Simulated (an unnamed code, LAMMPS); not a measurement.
## Amorphous 64SiO2-25Y2O3-11Al2O3 (mol %) (164 atoms): a single point

What does DFT give for amorphous 64SiO2-25Y2O3-11Al2O3 (mol %) (164 atoms) as built?

Main program and level: unnamed code; Kohn-Sham DFT, LDA, PAW (set soft_2), plane waves.

## (1) The structure

The cell holds 164 atoms: 28 Si, 22 Y, 10 Al and 104 O. Cell: a = 13.169 Å, b = 13.169 Å, c = 13.169 Å, α = 90.0°, β = 90.0°, γ = 90.0°. 164 atoms (28 Si, 22 Er, 10 Al, 104 O) placed at random at 4.5 g/cm³, melted at 5000 K for 10 ps at fixed volume with the Morse and Coulomb pair potential with partial charges (Pedone, Malavasi, Menziani, Cormack and Segre, J. Phys. Chem. B 110, 11780 (2006)). Quenched from 5000 K to 300 K at 300 K/ps and fixed volume, held 10 ps at zero pressure, then minimised at fixed cell. Then Er was replaced by Y and the cell scaled by 1.01 (the potential has no terms for the new elements, so the cell is a start for a DFT relaxation).

Limits known from the start: The quench rate of 300 K/ps far exceeds what a furnace or splat quench reaches, so expect more defects and frozen-in strain than in a real sample. The network of bonds at the start is that of the classical potential that made the cell, and needn't be the one that DFT or experiment would give. The Brillouin zone is sampled at Γ only, in a cell whose shortest periodic width is 13 Å.

## (2) The classical run that made the cell

A classical potential makes the cell.

This step: classical MD, Morse and Coulomb pair potential with partial charges (Pedone, Malavasi, Menziani, Cormack and Segre, J. Phys. Chem. B 110, 11780 (2006)) (LAMMPS 22 Jul 2025 - Update 4).

The input, in.lmp:

```
# melt-quench of Si28Er22Al10O104
units metal
atom_style charge
boundary p p p
region box block 0 13.3129 0 13.3129 0 13.3129
create_box 4 box
mass 1 28.0850   # Si
mass 2 167.2590   # Er
mass 3 26.9815   # Al
mass 4 15.9990   # O
create_atoms 1 random 28 422297 NULL overlap 1.5 maxtry 2000
create_atoms 2 random 22 422304 NULL overlap 1.5 maxtry 2000
create_atoms 3 random 10 422311 NULL overlap 1.5 maxtry 2000
create_atoms 4 random 104 422318 NULL overlap 1.5 maxtry 2000
pair_style hybrid/overlay pedone 5.5 coul/long 8.0
pair_coeff * * coul/long
pair_coeff 1 4 pedone 0.340554 2.006700 2.100000 1   # Si-O
pair_coeff 2 4 pedone 0.040448 2.294078 2.837722 3   # Er-O
pair_coeff 3 4 pedone 0.361581 1.900442 2.164818 0.9   # Al-O
pair_coeff 4 4 pedone 0.042395 1.379316 3.618701 22   # O-O
set type 1 charge 2.4
set type 2 charge 1.8
set type 3 charge 1.8
set type 4 charge -1.2
kspace_style pppm 1.0e-4
neigh_modify delay 0 every 1 check yes
thermo_style custom step time temp pe press density
thermo_modify norm yes
timestep 0.002
thermo 100
min_style cg
minimize 1e-4 1e-4 200 2000
reset_timestep 0
velocity all create 5000 422298 mom yes dist gaussian
# [... 14 lines left out ...]
thermo 1666
fix md all npt temp 300 300 0.2 iso 0 0 2
run 5000 post no
unfix md
thermo 100
min_style cg
minimize 0 1e-3 2000 20000
write_dump all custom glass.dump id type xs ys zs modify sort id
```

On the command line:

```
> lmp -in in.lmp -log none -nocite
```

The program printed:

```text
LAMMPS (22 Jul 2025 - Update 4)
Created orthogonal box = (0 0 0) to (13.3129 13.3129 13.3129)
Created 28 atoms
Created 22 atoms
Created 10 atoms
Created 104 atoms
PPPM initialization ...
  G vector (1/distance) = 0.38455075
  grid = 15 15 15
  estimated relative force accuracy = 5.1709142e-05
   Step          Time           Temp          PotEng         Press         Density
         0   0              0             -3.7964293      609466.98      4.5039826
       100   0.2            0             -14.579112     -18438.77       4.5039826
Loop on 1 MPI rank(s) for 100 steps with 164 atoms
Minimization stats:
  Stopping criterion = energy tolerance
  Energy initial, next-to-last, final =
     -3.79642929560185  -14.5776542287082  -14.5791119026092
  Force two-norm initial, final = 370.08972 3.5748051
  Iterations, force evaluations = 100 131
   Step          Time           Temp          PotEng         Press         Density
         0   0              5000          -14.579112      29250.792      4.5039826
       500   1              2445.639      -14.362528      17778.45       4.5039826
      1000   2              2034.1331     -14.369312      6517.2601      4.5039826
Loop on 1 MPI rank(s) for 1000 steps with 164 atoms
[... 3 lines left out ...]
      2499   4.998          4945.514      -13.942293      10241.152      4.5039826
      3332   6.664          4293.2083     -13.831188      56704.361      4.5039826
      4165   8.33           5188.7993     -13.921682      57725.252      4.5039826
      4998   9.996          5228.8844     -13.886049      33470.047      4.5039826
      5831   11.662         4870.4395     -13.931985      11868.782      4.5039826
[... 1 line left out ...]
Loop on 1 MPI rank(s) for 5000 steps with 164 atoms
   Step          Time           Temp          PotEng         Press         Density
[... 12 lines left out ...]
Loop on 1 MPI rank(s) for 7833 steps with 164 atoms
   Step          Time           Temp          PotEng         Press         Density
[... 3 lines left out ...]
     18326   36.652         294.00573     -14.718041      1281.6623      4.8657955
     18833   37.666         298.59172     -14.716927     -7480.2661      4.7944153
Loop on 1 MPI rank(s) for 5000 steps with 164 atoms
   Step          Time           Temp          PotEng         Press         Density
     18833   37.666         298.59172     -14.716926     -7479.6651      4.7944153
     18850   37.7           298.59172     -14.752792     -11249.667      4.7944153
Loop on 1 MPI rank(s) for 17 steps with 164 atoms
Minimization stats:
  Stopping criterion = linesearch alpha is zero
  Energy initial, next-to-last, final =
     -14.7169260252019  -14.7527923065941  -14.7527923065941
  Force two-norm initial, final = 15.735324 0.59811834
  Iterations, force evaluations = 17 67
```

## (3) Plane-wave single point

The electrons are solved once, with the atoms held.

The input, input.yaml:

```yaml
crystal:
  lattice:
    - [13.16885, 0.0, 0.0]
    - [0.0, 13.16885, 0.0]
    - [0.0, 0.0, 13.16885]
  atoms:
    - { symbol: Si, position: [0.46236, 0.69361, 0.31006] }
    - { symbol: Si, position: [0.34117, 0.49465, 0.25701] }
    - { symbol: Si, position: [0.56801, 0.28526, 0.83205] }
    - { symbol: Si, position: [0.53738, 0.58404, 0.49417] }
    - { symbol: Si, position: [0.29994, 0.54074, 0.0194] }
    - { symbol: Si, position: [0.0183, 0.91034, 0.44674] }
    - { symbol: Si, position: [0.46121, 0.08631, 0.92686] }
    - { symbol: Si, position: [0.7388, 0.9557, 0.88529] }
    - { symbol: Si, position: [0.74983, 0.764, 0.7603] }
    - { symbol: Si, position: [0.32492, 0.28377, 0.4735] }
    - { symbol: Si, position: [0.77227, 0.16843, 0.8103] }
    - { symbol: Si, position: [0.47857, 0.11278, 0.44001] }
    - { symbol: Si, position: [0.31095, 0.51259, 0.53502] }
    - { symbol: Si, position: [0.19853, 0.79634, 0.25266] }
    - { symbol: Si, position: [0.79762, 0.45378, 0.69001] }
    - { symbol: Si, position: [0.16682, 0.59482, 0.3802] }
    - { symbol: Si, position: [0.47301, 0.92221, 0.32354] }
    - { symbol: Si, position: [0.01446, 0.34339, 0.53802] }
    - { symbol: Si, position: [0.89189, 0.66571, 0.6023] }
    - { symbol: Si, position: [0.88476, 0.73332, 0.37111] }
    - { symbol: Si, position: [0.62469, 0.63487, 0.06209] }
    - { symbol: Si, position: [0.28961, 0.24952, 0.08917] }
    - { symbol: Si, position: [0.29299, 0.72222, 0.78048] }
    - { symbol: Si, position: [0.76902, 0.31204, 0.20392] }
    - { symbol: Si, position: [0.29986, 0.19224, 0.69482] }
    - { symbol: Si, position: [0.88519, 0.28536, 0.99208] }
    - { symbol: Si, position: [0.81192, 0.00461, 0.46605] }
    - { symbol: Si, position: [0.43339, 0.9964, 0.72066] }
    - { symbol: "Y", position: [0.55108, 0.3214, 0.3383] }
    - { symbol: "Y", position: [0.71299, 0.6021, 0.27564] }
    - { symbol: "Y", position: [0.02654, 0.13674, 0.72083] }
    - { symbol: "Y", position: [0.49813, 0.40738, 0.07685] }
    [... 126 atom lines left out ...]
    - { symbol: O, position: [0.41871, 0.72808, 0.76232] }
    - { symbol: O, position: [0.82516, 0.21708, 0.9106] }
    - { symbol: O, position: [0.34559, 0.52068, 0.13753] }
    - { symbol: O, position: [0.24164, 0.33534, 0.15975] }
    - { symbol: O, position: [0.86644, 0.85788, 0.13068] }
    - { symbol: O, position: [0.36256, 0.09175, 0.45346] }
kpoints:
  mp_grid: { grid: [1, 1, 1] }
hamiltonian:
  xc: lda
scf:
  occupations: { method: fermi_dirac, width: 0.05 }
output:
  forces: true
  stress: true
  populations: true
  dos:
    method: { smearing: { sigma: 0.15 } }
    de: 0.1
    projected: { site_lists: { Al: [Al], O: [O], Si: [Si], "Y": ["Y"] } }
  eigenvalues: true
  write_density: true
  write_potential: true
  volumetric_format: npy
```

On the command line:

```
> dft run input.yaml --threads 8 --pin off --max-ram 15872MiB --backend cpu --events-out ev --progress --plain --runs-dir out
```

The program printed:

```text
Engine: dft, x86_64-unknown-linux-gnu
Pseudopotentials: kind: paw
Pseudopotential: Si, paw, valence charge 4, recommended cutoff 420 eV (normal), Si.paw
Pseudopotential: Y, paw, valence charge 11, recommended cutoff 420 eV (normal), Y.paw
Pseudopotential: Al, paw, valence charge 3, recommended cutoff 420 eV (normal), Al.paw
Pseudopotential: O, paw, valence charge 6, recommended cutoff 420 eV (normal), O.paw
[... 3 lines on functional and potentials left out ...]
Crystal: 164 atoms, lattice volume = 2283.724 Å³
Basis set: ecut = 420 eV, 44473 PW (Γ)
Bands: 668, of which v1, the nominal top of the filled ones, is band 504 counted from 1 (503 counted from 0)
Symmetry: 1 space group operations
Space group: P1 (ITA 1), of the structure as read, at distance tolerance 1.3e-4 Å
k-points: 1
[... 13 lines on functional and potentials left out ...]
Initial density: superposition of atomic densities (neutral atoms: chi_scale 0, normalization atom), corrected by the library's trained network
Initial wavefunctions: pseudopotential atomic-orbital guess
Functional: x = slater, c = lda
SCF iter   1: F=—  HF=-162557.126691 eV  |F-HF|=—  |Δ(HF+E_count)|=         —  Δρ=1.45e-2  dr2=4.59e0  ethr=1.77e-3  ⟨swp⟩=7.0  Hψ=3242  notcnv=0  defer=38
preconditioner: auto → Resta (q_TF=auto, 2.381 Å⁻¹)  ε∞=3.6  [insulator: Δε(μ)=3.033 eV  Ē_g=15.014 eV  σ=0.050 eV  W_gap=1.00  n_scr=484 (ndim 8)  ℏωp=24.1 eV  f_vac=0.111  D(μ)=0.00/eV (n_scr^D=0)  ε∞_Penn≈3.6]
SCF iter   2: F=—  HF=-162555.939913 eV  |F-HF|=—  |Δ(HF+E_count)|=    1.19e0  Δρ=4.74e-3  dr2=2.31e-1  ethr=4.55e-4  ⟨swp⟩=2.0  Hψ=1092  notcnv=0  defer=158
SCF iter   3: F=—  HF=-162555.884426 eV  |F-HF|=—  |Δ(HF+E_count)|=   5.55e-2  Δρ=1.96e-3  dr2=6.02e-2  ethr=2.29e-5  ⟨swp⟩=3.0  Hψ=841  notcnv=0  defer=158
SCF iter   4: F=—  HF=-162555.873807 eV  |F-HF|=—  |Δ(HF+E_count)|=   1.06e-2  Δρ=1.17e-3  dr2=2.87e-2  ethr=5.97e-6  ⟨swp⟩=2.0  Hψ=833  notcnv=0  defer=158
SCF iter   5: F=—  HF=-162555.867322 eV  |F-HF|=—  |Δ(HF+E_count)|=   6.48e-3  Δρ=1.87e-4  dr2=1.17e-3  ethr=2.84e-6  ⟨swp⟩=2.0  Hψ=833  notcnv=0  defer=158
SCF iter   6: F=—  HF=-162555.867328 eV  |F-HF|=—  |Δ(HF+E_count)|=   5.89e-6  Δρ=1.20e-4  dr2=3.42e-4  ethr=1.16e-7  ⟨swp⟩=2.0  Hψ=929  notcnv=0  defer=158
SCF iter   7: F=—  HF=-162555.867348 eV  |F-HF|=—  |Δ(HF+E_count)|=   2.04e-5  Δρ=3.26e-5  dr2=2.91e-5  ethr=3.39e-8  ⟨swp⟩=2.0  Hψ=843  notcnv=0  defer=158
SCF iter   8: F=—  HF=-162555.867971 eV  |F-HF|=—  |Δ(HF+E_count)|=   6.22e-4  Δρ=1.91e-5  dr2=8.35e-6  ethr=2.88e-9  ⟨swp⟩=2.0  Hψ=1002  notcnv=0  defer=158
SCF iter   9: F=—  HF=-162555.867972 eV  |F-HF|=—  |Δ(HF+E_count)|=   1.38e-6  Δρ=7.10e-6  dr2=1.35e-6  ethr=8.28e-10  ⟨swp⟩=2.0  Hψ=856  notcnv=0  defer=158
SCF iter  10: F=—  HF=-162555.867973 eV  |F-HF|=—  |Δ(HF+E_count)|=   5.95e-7  Δρ=3.79e-6  dr2=3.62e-7  ethr=1.34e-10  ⟨swp⟩=2.0  Hψ=855  notcnv=0  defer=158
SCF iter  11: F=—  HF=-162555.867973 eV  |F-HF|=—  |Δ(HF+E_count)|=   9.51e-8  Δρ=2.28e-6  dr2=1.27e-7  ethr=9.92e-12  ⟨swp⟩=18.0  Hψ=5800  notcnv=0
SCF iter  12: F=-162555.867973 eV  HF=-162555.867973 eV  |F-HF|=1.92e-8  |Δ(HF+E_count)|=   2.94e-8  Δρ=6.64e-7  dr2=1.81e-8  ethr=9.92e-12  ⟨swp⟩=8.0  Hψ=3468  notcnv=0
SCF 1 converged in 12 iterations: F = -162555.867973 eV  dr2 = 1.81e-8
  greatest PAW one-centre occupation: 0.993 electrons in one spin orbital (limit 2), on the Y atom at site 49 (counted from 0), in its partial waves of l = 0
SCF converged after 12 iterations
Free energy (F): -162555.867973 eV
Harris-Foulkes:  -162555.867973 eV  (|F-HF|=1.92e-8)
Internal energy: -162555.867973 eV  (E = F + TS)
E sigma→0 (E₀):  -162555.867973 eV
Fermi energy:    6.472730 eV
--- Per-component energies (eV) ---
  E_band       = -5321.598617
  E_kinetic    = 26503.680480
  E_local      = -66516.362135  (includes V_loc(G=0)·N_el)
  E_nonlocal   = 7175.601894
  E_hartree    = 24261.662385
  E_xc         = -13296.105397
  E_vxc        = -15745.114961  (∫ρ·V_xc dr)
  E_paw        = -93345.204707  (= ΣΔE_a)
  E_vpaw       = -5263.009975  (= ΣTr[D̂ρ^β])
  E_aug_tail   = 0.266864  (compensation charges beyond the density's cutoff)
  E_ewald      = -47359.656505
  E_core_change = 20.249148  (= ΣΔE_core)
  E_smearing   = -0.000000  (= −TS)
  E_closure    = 0.000000  (closes the sum)
  Σ components = -162555.867973   (vs F -162555.867973, Δ=0.00e0)
--- Forces (eV/Å), atoms counted from 1 ---
  atom   1  Si    -0.05265825    -0.76339854    -0.72737982
  atom   2  Si     0.43749911     1.90326882     0.38335976
  atom   3  Si     0.44770053    -0.34986205    -0.44458910
  atom   4  Si    -1.06833052    -0.61616412     0.03681246
  atom   5  Si     0.26797533     0.10878744     1.38772340
  atom   6  Si    -2.46758456    -0.24577528     0.30509917
  atom   7  Si    -1.31519133    -0.33621253    -1.52886201
  atom   8  Si     0.84507254    -0.72475678    -0.51736824
  atom   9  Si     1.23492015    -0.08011423     1.29272859
  atom  10  Si     1.08432040     0.16105073     0.88335335
  atom  11  Si    -0.07900843    -0.36324314     1.22601174
  atom  12  Si    -0.02425782    -0.06656609     0.20258465
  atom  13  Si     1.00157636    -0.89692040    -0.72396431
  atom  14  Si     0.87250355    -1.19322066    -1.11337569
[...]
atom 163  O     -0.34200787    -0.47966279     0.17764359
  atom 164  O     -1.62585325     0.06190918    -0.52870540
  max |Σ_I F_I| component: 3.38e-4 eV/Å
--- Stress (GPa, compression-positive) ---
       -8.107237      -0.251197      -0.982258
       -0.251197      -7.681472      -0.732481
       -0.982258      -0.732481      -6.523372
  P = ⅓ Tr σ = -7.4374 GPa (-74.374 kbar)
--- Band table (eV) ---
  k-point 0: bands = ["-37.4749", "-36.5833", "-36.5702", "-36.5447", [... 652 levels ...], "13.3140", "13.3388", "13.3856", "13.4382", "13.4476", "13.4539", "13.4963", "13.5226", "13.5358", "13.5734", "13.5842", "13.6097"]
--- Löwdin populations: 164 sites ---
  site symbol       q [e]
     0     Si      2.2957
     1     Si      2.3265
     2     Si      2.3338
[...]
163      O      6.7963
  spilling = 0.008988 (of n_electrons = 1008.000000)
```

The job ended after 1.9 min (8 threads of AMD EPYC 7571, shared host; peak memory 3.7 GiB).

The run gave:

```yaml
free_energy: -162555.8680 eV
free_energy_per_atom: -991.1943 eV/atom
scf_cycles: 12
pressure: -7.437 GPa
r_m_s_force_component: 0.6546 eV/Å
longest_force: 2.584 eV/Å
fermi_energy: 6.473 eV
spacing_of_highest_filled_and_lowest_empty_level: 3.153 eV
spilling_of_the_projection: 0.008988
```

Neighbours are counted within 1.98 Å (O-Si), 3.00 Å (O-Y), 2.23 Å (O-Al).

Length of the force by element and coordination:

| element | coordination | atoms | mean length of the force (eV/Å) | spread | least | most |
| --- | --- | --- | --- | --- | --- | --- |
| Al | all | 10 | 0.913 | 0.396 | 0.257 | 1.62 |
| Al | 4 | 9 | 0.877 | 0.401 | 0.257 | 1.62 |
| Al | 5 | 1 | 1.24 | 0 | 1.24 | 1.24 |
| O | all | 104 | 0.940 | 0.491 | 0.0727 | 2.58 |
| O | 2 | 32 | 1.04 | 0.588 | 0.303 | 2.58 |
| O | 3 | 65 | 0.897 | 0.452 | 0.0727 | 2.21 |
| O | 4 | 7 | 0.899 | 0.215 | 0.603 | 1.22 |
| Si | all | 28 | 1.36 | 0.587 | 0.215 | 2.50 |
| Y | all | 22 | 0.889 | 0.484 | 0.273 | 1.89 |
| Y | 5 | 5 | 1.08 | 0.427 | 0.633 | 1.89 |
| Y | 6 | 10 | 0.774 | 0.418 | 0.273 | 1.53 |
| Y | 7 | 7 | 0.917 | 0.558 | 0.369 | 1.84 |

Löwdin charges by element and coordination (they lack the spilled electrons, 0.055 e an atom on average):

| element | coordination | atoms | mean charge (e) | spread | least | most |
| --- | --- | --- | --- | --- | --- | --- |
| Al | all | 10 | 1.26 | 0.0543 | 1.21 | 1.38 |
| Al | 4 | 9 | 1.26 | 0.0545 | 1.21 | 1.38 |
| Al | 5 | 1 | 1.21 | 0 | 1.21 | 1.21 |
| O | all | 104 | -0.755 | 0.0299 | -0.835 | -0.657 |
| O | 2 | 32 | -0.772 | 0.0203 | -0.816 | -0.744 |
| O | 3 | 65 | -0.750 | 0.0293 | -0.835 | -0.657 |
| O | 4 | 7 | -0.727 | 0.0337 | -0.778 | -0.688 |
| Si | all | 28 | 1.67 | 0.0274 | 1.61 | 1.72 |
| Y | all | 22 | 1.29 | 0.0759 | 1.12 | 1.43 |
| Y | 5 | 5 | 1.30 | 0.0615 | 1.21 | 1.37 |
| Y | 6 | 10 | 1.29 | 0.0863 | 1.12 | 1.43 |
| Y | 7 | 7 | 1.27 | 0.0674 | 1.19 | 1.39 |

States in the cell by windows of 1 eV, zero at the Fermi level; the larger projections on atomic orbitals stand beside the total:

| from (eV) | to (eV) | total | O p | Y d |
| --- | --- | --- | --- | --- |
| -14 | -12 | 0.0 | 0.0 | 0.0 |
| -12 | -11 | 1.3 | 0.9 | 0.0 |
| -11 | -10 | 11.8 | 7.8 | 0.1 |
| -10 | -9 | 16.9 | 11.5 | 0.2 |
| -9 | -8 | 27.4 | 19.6 | 0.4 |
| -8 | -7 | 34.9 | 25.8 | 0.9 |
| -7 | -6 | 67.6 | 51.4 | 3.0 |
| -6 | -5 | 93.8 | 76.2 | 4.6 |
| -5 | -4 | 117.7 | 102.2 | 6.2 |
| -4 | -3 | 131.0 | 117.7 | 7.0 |
| -3 | -2 | 102.1 | 95.1 | 3.3 |
| -2 | -1 | 19.3 | 18.3 | 0.4 |
| -1 | 1 | 0.0 | 0.0 | 0.0 |
| 1 | 2 | 4.3 | 0.2 | 2.4 |
| 2 | 3 | 28.6 | 2.6 | 20.4 |
| 3 | 4 | 67.1 | 6.0 | 46.7 |
| 4 | 5 | 76.7 | 7.4 | 47.3 |

Between -26 and -14 eV lie 340 more states.

The stored curve holds about 964 of the 1008 electrons; the rest, give or take the few that broadening carries across the Fermi level, lie in deeper levels below its range.

The levels nearest the highest filled one (over half full), pooled over k-points and spins:

| level less the highest filled one (eV) | occupation |
| --- | --- |
| -0.321 | 2 |
| -0.288 | 2 |
| -0.285 | 2 |
| -0.153 | 2 |
| -0.0865 | 2 |
| 0 | 2 |
| 3.15 | 0 |
| 3.36 | 0 |
| 3.63 | 0 |
| 3.85 | 0 |
| 3.92 | 0 |
| 4.00 | 0 |

Valence density in the bc plane at fractional x = 0.014, with atoms of Si and Y and Al and O within 0.2 Å of it. It is the smooth field of the valence electrons, not physical close to the nuclei.

Values in e/Å³, 13 rows by 16 columns, each cell a mean:
```
0.0 0.1 0.1 0.2 0.4 0.1 0.1 0.1 0.1 0.0 0.1 1.2 3.9 0.6 0.0 0.0
0.0 0.1 0.1 0.0 0.1 0.1 0.1 0.3 0.8 0.2 0.0 0.1 0.3 0.6 0.2 0.0
0.0 0.3 0.7 0.2 0.5 0.4 0.1 1.2 4.8 0.7 0.0 0.0 0.1 0.4 0.5 0.1
0.1 1.8 3.3 0.7 0.1 0.2 0.2 0.3 0.4 0.1 0.3 0.7 0.1 0.3 0.6 0.2
0.0 0.4 0.9 1.2 0.7 0.2 1.6 1.2 0.1 0.1 1.6 4.2 0.5 0.1 0.1 0.0
0.0 0.0 0.2 3.4 2.5 0.3 0.8 0.5 0.0 0.0 0.2 0.4 0.1 0.2 0.2 0.1
0.2 0.0 0.0 0.2 0.3 0.4 0.3 0.1 0.0 0.1 0.0 0.0 0.1 0.3 0.3 0.2
2.2 0.3 0.0 0.0 0.1 0.3 0.3 0.1 0.5 1.3 0.2 0.0 0.3 0.8 0.3 0.9
0.8 0.3 0.1 0.0 0.0 0.1 0.1 0.2 0.4 0.9 0.2 0.0 0.4 1.0 0.2 0.3
0.1 0.5 0.4 0.2 0.1 0.4 2.6 0.7 0.1 0.0 0.0 0.0 0.1 0.1 0.0 0.0
0.2 0.2 0.1 0.1 0.0 0.5 3.1 0.8 0.1 0.0 0.1 0.4 0.2 0.0 0.0 0.0
0.4 0.5 0.2 0.2 0.4 0.2 1.1 1.1 0.2 0.2 0.2 1.0 0.4 0.0 0.0 0.1
0.1 0.2 0.2 1.7 3.7 0.5 1.7 1.8 0.3 0.2 0.1 0.5 1.1 0.2 0.0 0.0
```
Columns run along b (13.2 Å), rows up along c (13.2 Å). Atoms in or near the plane, at fractional coordinates: Si at (0.91, 0.45), Si at (0.34, 0.54), Y at (0.14, 0.72), Al at (0.39, 0.76), O at (0.40, 0.22), O at (0.52, 0.81), O at (0.70, 0.65), O at (0.76, 0.97), O at (0.23, 0.59).

Electrostatic potential energy in the bc plane at fractional x = 0.014, with atoms of Si and Y and Al and O within 0.2 Å of it. With pseudopotentials it is smooth inside the atoms' cores, unlike the true potential.

Ten even steps from '0' (-39 eV) to '9' (12 eV), each cell a mean:
```
9999999998899987788999999982016999999
9999999999999999999999999996458888899
9999999999999999999999999999886567889
9999999999999888885469999999875457889
9988767899987655661017999999887778899
9873101589986577565469999999988888999
9851000278987666689999999999999998999
9863001589999887799999996225888999999
9987767767899863379999995003888899999
9999999400464454589999998778999999999
9999999622410016899999999999999999999
9999999998720027899999999999999876678
9999999999876678999999999999998720027
5689999999999999999998899999998610016
2379999999999999988853599999986664465
7788889999999999888887899999986689999
9876678999999999888899999999999999999
8876678999999854799999999999999999999
9888889999999500389999999988999999999
9999999999999843699999998766889999999
9988899999999987778999987423589999999
9988788999999741126899987534689999999
9987778852378610004899998877899999999
9988889840168742136899999996469999999
```
Columns run along b (13.2 Å; values clipped at the 3rd and 97th percentile), rows up along c (13.2 Å). Atoms in or near the plane, at fractional coordinates: Si at (0.91, 0.45), Si at (0.34, 0.54), Y at (0.14, 0.72), Al at (0.39, 0.76), O at (0.40, 0.22), O at (0.52, 0.81), O at (0.70, 0.65), O at (0.76, 0.97), O at (0.23, 0.59).

Mean Löwdin charges: Al +1.26, O -0.76, Si +1.67, Y +1.29 e (they miss 0.90 % of the electrons, so they add up to more than the cell's charge). The largest share in the top eV of filled states is O p (95 % of the projected weight), and in the lowest eV of empty states Y d (68 % of the projected weight).

[end of part 1 of 2]

[Logs are printed without paths, hosts, clocks, repeated set-up lines and the standing remarks that a program may print on its own settings, such as how far it seeks lower states.]

[Hosts, paths, dates, database ids (printed as entryN), source tags and the programs' standing remarks are cut or masked in the printed files.]
